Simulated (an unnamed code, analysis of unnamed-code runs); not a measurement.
# H_i (4-fold void) in YPO4 (I4_1/amd), charge +1, part 2 of 2

Wanted: the geometry of H_i (4-fold void) at charge +1 in YPO4 (I4_1/amd), and the states that it brings. We take a cell of 48 host atoms with 1 H put in.

unnamed code; plane-wave PAW DFT, LDA; relaxation and single points of a defect supercell at fixed charge in a uniform background.

So far. Step 2 (Geometry, LDA): Among the atoms that came to bonding distance: O28–H49 1.04 Å (from 1.92).

**3. Single point**

Level of this step: plane-wave PAW DFT, LDA; single point of a charged defect supercell on the structure relaxed with LDA (unnamed code).

This run also reports how far each state near the gap is spread.

File qp1.point/input.yaml:

```yaml
crystal:
  checkpoint: "../qp1.relax_smeared.run"
  host: checkpoint
total_charge: 1
basis:
  ecutwfc: 420
  xc_grid: 2
hamiltonian:
  xc: lda
kpoints:
  mp_grid: { grid: [1, 1, 1] }
scf:
  occupations: { method: fermi_dirac, width: 0.01 }
  max_iter: 80
output:
  forces: true
  eigenvalues: true
  charged_corrections:
    epsilon: [3.21, 3.21, 3.63]
    static_epsilon: [8.66, 8.66, 9.87]
    defect_position: [0.839241, 0.285759, 0.910759]
  eigenstates: { localisation: true }
  populations: true
  band_densities: [{ bands: [v1, v1] }, { bands: [c1, c1] }]
  write_density: true
  write_potential: true
  volumetric_format: npy
checkpoint:
  write: "../qp1.point.run"
  compress: false
  write_wavefunctions: false
  write_every: 100000
```

The run is started by

```console
$ dft run input.yaml --threads 4 --pin off --max-ram 7536MiB --backend cpu --events-out ev --progress --plain --runs-dir out
```

Numbers of over 12 decimals in the logs are rounded to 6 here.

What it wrote:

```text
[...]
crystal.checkpoint: the structure is that of <dir>, a `relax` run, at its step 12: its result, under lda at a charge of 1 e; 49 atoms read, 0 with a starting moment; no density is read with it (checkpoint.read); crystal.structure_sha256 for this input is
[...]
Crystal: 49 atoms, lattice volume = 553.251 Å³
Basis set: ecut = 420 eV, 10759 PW (Γ), exchange–correlation on 128×128×144 points (8 copies of the dense FFT grid, shifted against one another)
Bands: 209, of which v1, the nominal top of the filled ones, is band 160 counted from 1 (159 counted from 0)
Symmetry: 1 space group operations
[...]
k-points: 1
[...]
SCF iter   1: F=—  HF=-53636.155595 eV  |F-HF|=—  |Δ(HF+E_count)|=         —  Δρ=1.20e-2  dr2=7.31e-1  ethr=1.77e-3  ⟨swp⟩=8.0  Hψ=1055  notcnv=0  defer=13
[...]
SCF iter   9: F=-53635.940184 eV  HF=-53635.940184 eV  |F-HF|=1.27e-9  |Δ(HF+E_count)|=   1.95e-8  Δρ=1.12e-6  dr2=7.27e-9  ethr=3.13e-11  ⟨swp⟩=23.0  Hψ=1955  notcnv=0
SCF 1 converged in 9 iterations: F = -53635.940184 eV  dr2 = 7.27e-9
[...]
SCF converged after 9 iterations
Free energy (F): -53635.940184 eV
[...]
Internal energy: -53635.940184 eV  (E = F + TS)
E sigma→0 (E₀):  -53635.940184 eV
Fermi energy:    9.854112 eV
[...]
--- Forces (eV/Å), atoms counted from 1 ---
  atom   1  Y      0.00097917    -0.00016064     0.00031205
  atom   2  Y      0.00009416     0.00010427     0.00008505
  [... 5 atoms left out ...]
  atom   8  Y      0.00049576     0.00041634    -0.00061579
  [... 3 atoms left out ...]
  atom  12  P      0.00013135     0.00027256    -0.00027488
  [... 2 atoms left out ...]
  atom  15  P     -0.00050736     0.00084828    -0.00099994
  [... 1 atom left out ...]
  atom  17  O      0.00007904    -0.00017065     0.00014497
  [... 10 atoms left out ...]
  atom  28  O     -0.00196885     0.00409077    -0.00016335
  [... 2 atoms left out ...]
  atom  31  O      0.00002550    -0.00057412    -0.00006894
  [... 3 atoms left out ...]
  atom  35  O      0.00034674    -0.00070208    -0.00006585
  [... 4 atoms left out ...]
  atom  40  O     -0.00017339     0.00011588     0.00006730
  [... 8 atoms left out ...]
  atom  49  H      0.00015682    -0.00277803    -0.00071859
  max |Σ_I F_I| component: 2.86e-5 eV/Å
[...]
F Makov-Payne    = n/a  (the rows are of the electrons' constant alone; dft place-levels tells what screens the charge)
[...]
--- Band table (eV) ---
[...]
--- Löwdin populations: 49 sites ---
  site symbol       q [e]
     0      Y      9.8334
     1      Y      9.8282
  [... 5 atoms left out ...]
     7      Y      9.8396
  [... 3 atoms left out ...]
    11      P      2.8458
  [... 2 atoms left out ...]
    14      P      2.8586
  [... 1 atom left out ...]
    16      O      6.7135
  [... 10 atoms left out ...]
    27      O      6.6258
  [... 2 atoms left out ...]
    30      O      6.7073
  [... 3 atoms left out ...]
    34      O      6.7165
  [... 4 atoms left out ...]
    39      O      6.7135
  [... 8 atoms left out ...]
    48      H      0.6108
  spilling = 0.011063 (of n_electrons = 320.000000)
--- Band densities, each state counted as filled ---
  window                                       electrons  max residual (eV)  cut levels
  bands: [v1, v1]                               2.000000             2.2e-9           0
  bands: [c1, c1]                               2.000000             1.6e-4           0
```

Elapsed: 5.4 s, on 4 threads of Arm Neoverse V1, shared host; peak memory 0.68 GiB; 19 s of CPU time.

In the SCF lines HF is the Harris–Foulkes energy and dr2 the Hartree energy of the density residual, in eV; the loop may stop once dr2 is under the threshold and the program's other checks hold. Hψ counts applications of the Hamiltonian.

From eigenstates.tsv, first k-point; energies on the run's zero. The participation number counts the atoms that a state is spread over, of 49; bands count from 0.

```
spin  band  energy (eV)  occupation  participation  largest share on  share
both   154        6.363        2.00           18.7               O41   0.10
both   155        6.380        2.00           21.1               O27   0.09
both   156        6.407        2.00           15.8               O33   0.13
both   157        6.458        2.00           11.2               O36   0.12
both   158        6.527        2.00           10.9               O40   0.12
both   159        6.829        2.00           27.9               O48   0.05
both   160       12.879        0.00           29.2                Y7   0.11
both   161       13.015        0.00           16.2                Y7   0.19
both   162       13.068        0.00           15.5                Y4   0.19
both   163       13.099        0.00           12.2                Y1   0.24
both   164       13.198        0.00           10.1                Y8   0.26
```

Under LDA at the zone centre alone, the highest filled state is spread over 28 of 49 atoms, and the lowest empty one, 6.05 eV above it, is spread over 29 of 49 atoms.

Valence electrons by atom (Löwdin), nearest atoms first, with the excess over far atoms of the same element, which can also hold differences between inequivalent host sites (the log counts sites from 0):

```
atom  distance from the centre (Å)  electrons  excess
 H49                          0.80      0.611       -
 O28                          1.55      6.626  -0.075
 O35                          1.65      6.717   0.016
 O17                          1.95      6.714   0.013
 O40                          1.95      6.714   0.013
  Y8                          2.33      9.840   0.009
  Y1                          2.38      9.833   0.003
 P15                          2.78      2.859   0.012
```

Smooth density of the highest filled band in the ac plane at fractional y = 0.286, through the centre, with atoms of Y and P and O and H within 0.45 Å of it.

Ten steps, logarithmic in the rise over the least value, from '_' (0.00 × 1e-2 Å⁻³) to '@' (9.04 × 1e-2 Å⁻³), each cell a mean:
```
________________......____________________________
________________......____________________________
::..________......__________________..________..::
====::______::::::..____..::--::____....____..::--
####++::____::--::..____..==**++::__________..::==
##@@%%++..____....________==##%%++..__________..--
--####==..________________..++%%##::______________
__..====::____..__..::..____==%%@@##::____________
__..::--::__..----::----..__::++##**==..__________
______....____--**##++==--..__::--==--..__________
______________::++%%%%==::..____......____________
____..________..--**##**..________________..--::..
..__........____..::====::________________::==++==
--..__......________......________....____..--++++
==::____......____________________..::::....::--==
::::..____....____________________..----::......::
____________..______......__________::----..______
______________________::::..__________..::..______
....__________________::==--..____________..______
__..__________________--**##++..__________________
..----..______________..==**++--________________..
::--==--..______________..----::..________________
..::::::..__________________....________....______
____....________....__________________......______
```
Columns run along a (9.1 Å), rows up along c (9.6 Å). Atoms in or near the plane, at fractional coordinates: Y at (0.25, 0.25), P at (0.25, 0.75), O at (0.08, 0.74), O at (0.86, 0.08), O at (0.50, 0.18), O at (0.42, 0.59), O at (0.62, 0.71), H at (0.80, 0.99).

Smooth density of the lowest empty band in the ac plane at fractional y = 0.286, through the centre, with atoms of Y and P and O and H within 0.45 Å of it.

Ten steps, logarithmic in the rise over the least value, from '0' (0.000 Å⁻³) to '9' (0.067 Å⁻³), each cell a mean:
```
2332211111012344446897320
2332211111111233334677631
2232211222111123323456643
1123322332210012222244542
0112334444320232111123331
2541113565430476200001220
2564101466542277400023110
0243101134443134100034301
2100000232232100000013202
4321000256222100001100024
4432211025401100001111134
4443222221201100001111123
3443222334443200000111112
3443222345666520000112212
3443201235677641011022222
3343111024567752022023332
2233135412345553012145532
0023237740121211001367751
4411225752000331001479973
5641110331000443100158996
4652011000121121001465897
5221012211223321222489767
5420112211123443456549964
3432112111113444457885761
```
Columns run along a (9.1 Å), rows up along c (9.6 Å). Atoms in or near the plane, at fractional coordinates: Y at (0.25, 0.25), P at (0.25, 0.75), O at (0.08, 0.74), O at (0.86, 0.08), O at (0.50, 0.18), O at (0.42, 0.59), O at (0.62, 0.71), H at (0.80, 0.99).

Electrostatic potential energy in the ac plane at fractional y = 0.286, through the centre, with atoms of Y and P and O and H within 0.45 Å of it. With pseudopotentials it is smooth inside the atoms' cores, unlike the true potential.

Ten even steps from '0' (-38 eV) to '9' (14 eV), each cell a mean:
```
9999999999999999999856889
9999999999999999999988999
9998899999999999999999999
9987678999999989999999999
7676213789999877899888999
4125100279999621588877788
6102400048999820058753468
8633641047899962148852126
7888987655689998679873114
7899999872259999999987434
7899999995227999999998776
8999999999657999999999988
9999999999999999999999999
9999999999999999999999999
9988889999998888989999999
9986557899998888876899999
9985102589999888887799999
9985000158865788888888899
8887300027851378888876788
6468630026873259999875568
7448875346898679999755557
8878998778899999999611367
9999999999999999998720168
9999999999999999998623369
```
Columns run along a (9.1 Å; values clipped at the 3rd and 97th percentile), rows up along c (9.6 Å). Atoms in or near the plane, at fractional coordinates: Y at (0.25, 0.25), P at (0.25, 0.75), O at (0.08, 0.74), O at (0.86, 0.08), O at (0.50, 0.18), O at (0.42, 0.59), O at (0.62, 0.71), H at (0.80, 0.99).

**4. Outcome**

| Item | Value |
| --- | --- |
| charge | +1 |
| total moment | none, the run has no spin polarisation |
| energy gained in the first finished relaxation of this state as set up | 3.25 eV, from the start as set up |
| largest displacement from the places given at the start | 0.79 Å |
| neighbours of H49 | O 1.04, O 1.66, P 2.15, O 2.35, O 2.35, P 2.44 Å |
| highest filled state at the first k-point | spread over 28 of 49 atoms |
| lowest empty state at the first k-point | 6.05 eV above it, spread over 29 of 49 atoms |

What this shows: At charge +1 the cell relaxes by 3.25 eV from its start (a figure that depends in part on that start) in its first finished relaxation; after the last one (LDA) atoms stand up to 0.79 Å from the places given at the start; at the first k-point the highest filled state is spread over 28 of 49 atoms and the lowest empty one lies 6.05 eV above it. The energy fell by 3.246 eV from the randomly displaced start; against the sites as typed, H49 ends farthest off, by 0.79 Å. H49 ends 0.80 Å from where it was put, so the defect's name tells the start alone. Limits: sampling at the zone centre alone can move energies of charged and open-shell states by tenths of an eV or more in cells of this size; LDA makes the gap too small and tends to spread out bound carriers.

[Logs are printed without paths, hosts, clocks, repeated set-up lines and the standing remarks that a program may print on its own settings, such as how far it seeks lower states.]

[Hosts, paths, dates, database ids (printed as entryN), source tags and the programs' standing remarks are cut or masked in the printed files.]

[A defect's name tells the site on which it was built; relaxed atoms can leave that site.]

[For some hosts the program warned that the k-mesh of the response run may be too coarse for force constants and the static dielectric constant; such warnings are not shown here.]
